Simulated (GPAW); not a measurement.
# Calculated records

```
! title: Quasiparticle gap of AgBr (Fm-3m) in GPAW
! method: DFT, PBE, plane waves, PAW (and 1 further level or step)
! program: GPAW 26.7.0
! settings of one run: cutoff 450 eV, GPAW PAW setups 1.2.1 data release, 6×6×6 k-mesh, nbands 258
! cost: 4 runs, 5.5 min in all on 4 MPI ranks of Arm Neoverse V1, shared host (the runs of this entry)
! notes: The database entry behind the starting cell differs from later determinations by our own check (about 0.6 % short of the room-temperature cell). The cell and positions come from the Crystallography Open Database and are kept as given unless a step says otherwise. Limits: no spin-orbit coupling. Bands and cutoff are finite, so the gap is not at the basis limit. The miss can reach some tenths of an eV and take either sign; the mesh is an error of its own.
! PBE gap: 0.65 eV, indirect
! G0W0 gap on the mesh: 1.55 eV
! GW settings: 6×6×6 mesh, 248 bands, screening to 175 eV, Godby-Needs plasmon pole
! known limits: not at the basis limit; d shell near the gap, gap tends to lie low; no spin-orbit coupling
CELL_PARAMETERS angstrom
0.00000 2.87015 2.87015
2.87015 0.00000 2.87015
2.87015 2.87015 0.00000
ATOMIC_POSITIONS crystal
Ag 0.00000 0.00000 0.00000
Br 0.50000 0.50000 0.50000
```

[Paths, hosts, dates, memory and timing lines, banners, echoed tables and standing remarks are left out of the program output.]

[Logs are printed without paths, hosts, clocks, repeated set-up lines and the standing remarks that a program may print on its own settings, such as how far it seeks lower states.]

[Runs of the session that timed out or met a known fault of the program may be left out.]

[Hosts, paths, dates, database ids (printed as entryN), source tags and the programs' standing remarks are cut or masked in the printed files.]
